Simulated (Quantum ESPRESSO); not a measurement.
Entries from a set of simulations; values are calculated unless marked as measured.

```
! title: ZrS2 (P-3m1): zone-centre phonons
! method: DFT LDA, scalar-relativistic, plane waves, PseudoDojo norm-conserving pseudopotentials
! program: Quantum ESPRESSO 7.5
! settings of one run: cutoff 70 Ry, 9×9×4 k-mesh, fixed occupations, response threshold 1.00e-18, field response on, q point (0, 0, 0)
! notes: The field response is not converged in its k mesh. ε∞, the Born charges and what follows from them are probably not converged in the k mesh. Left out of this account: PBE with PseudoDojo NC, since it is gradient-corrected and no frozen-mode check or second program bears its response out. What is said of the levels holds for those shown. These are harmonic frequencies at zero temperature: anharmonic shifts and linewidths and thermal expansion are left out. The structure comes from a database and need not be the phase that is stable at ambient conditions.
! space group after relaxation: P-3m1
! volume per atom: 21.1 Å³
! gap on the k-mesh: 0.507 eV
! highest optical zone-centre mode (no LO-TO term): 326.1 cm⁻¹
! lowest optical zone-centre mode: 163.8 cm⁻¹
! highest mode moved by the LO-TO term (probably not converged in the k mesh): 346.7 cm⁻¹
! mean high-frequency dielectric constant (probably not converged in the k mesh): 11.9
! largest Born charge in size (third of the trace) (probably not converged in the k mesh): 5.57 e
! mean static dielectric constant (probably not converged in the k mesh): 39.2
! imaginary optical modes at the zone centre (no q mesh in this session): none
CELL_PARAMETERS angstrom
3.59606 0.00000 0.00000
-1.79803 3.11428 0.00000
0.00000 0.00000 5.65254
ATOMIC_POSITIONS crystal
Zr 0.00000 0.00000 0.00000
S 0.66667 0.33333 0.74314
S 0.33333 0.66667 0.25686
```

Measured cost of this study's runs, whether or not they are used above (LDA, ZrS2, 3 atoms), on shared hosts:

| program | run | k-mesh | cutoff | hardware | runs | wall time |
| --- | --- | --- | --- | --- | --- | --- |
| Quantum ESPRESSO's pw.x | SCF | 6×6×4 | 70 Ry | 4 MPI ranks of Arm Neoverse V1 | 1 | 9.2 s |
| Quantum ESPRESSO's pw.x | cell relaxation | 9×9×4 | 84 Ry | 4 MPI ranks of Arm Neoverse V1 | 1 | 5.4 min |
| Quantum ESPRESSO's pw.x | SCF | 9×9×4 | 70 Ry | 4 MPI ranks of Arm Neoverse V1 | 1 | 19 s |
| Quantum ESPRESSO's ph.x | phonons by linear response | 9×9×4 | 70 Ry | 4 MPI ranks of Arm Neoverse V1 | 1 | 8.1 min |
| Quantum ESPRESSO's dynmat.x | zone-centre modes, IR and Raman | 9×9×4 | 70 Ry | 1 thread of Arm Neoverse V1 | 4 | 0.46 s each |

Each time is that of one step. Some steps read the files of earlier runs, which need not all be listed here.

[Host names and launcher messages were left out of these logs when they were recorded.]

[Logs are printed without paths, hosts, clocks, repeated set-up lines and the standing remarks that a program may print on its own settings, such as how far it seeks lower states.]

[Hosts, paths, dates, database ids (printed as entryN), source tags and the programs' standing remarks are cut or masked in the printed files.]
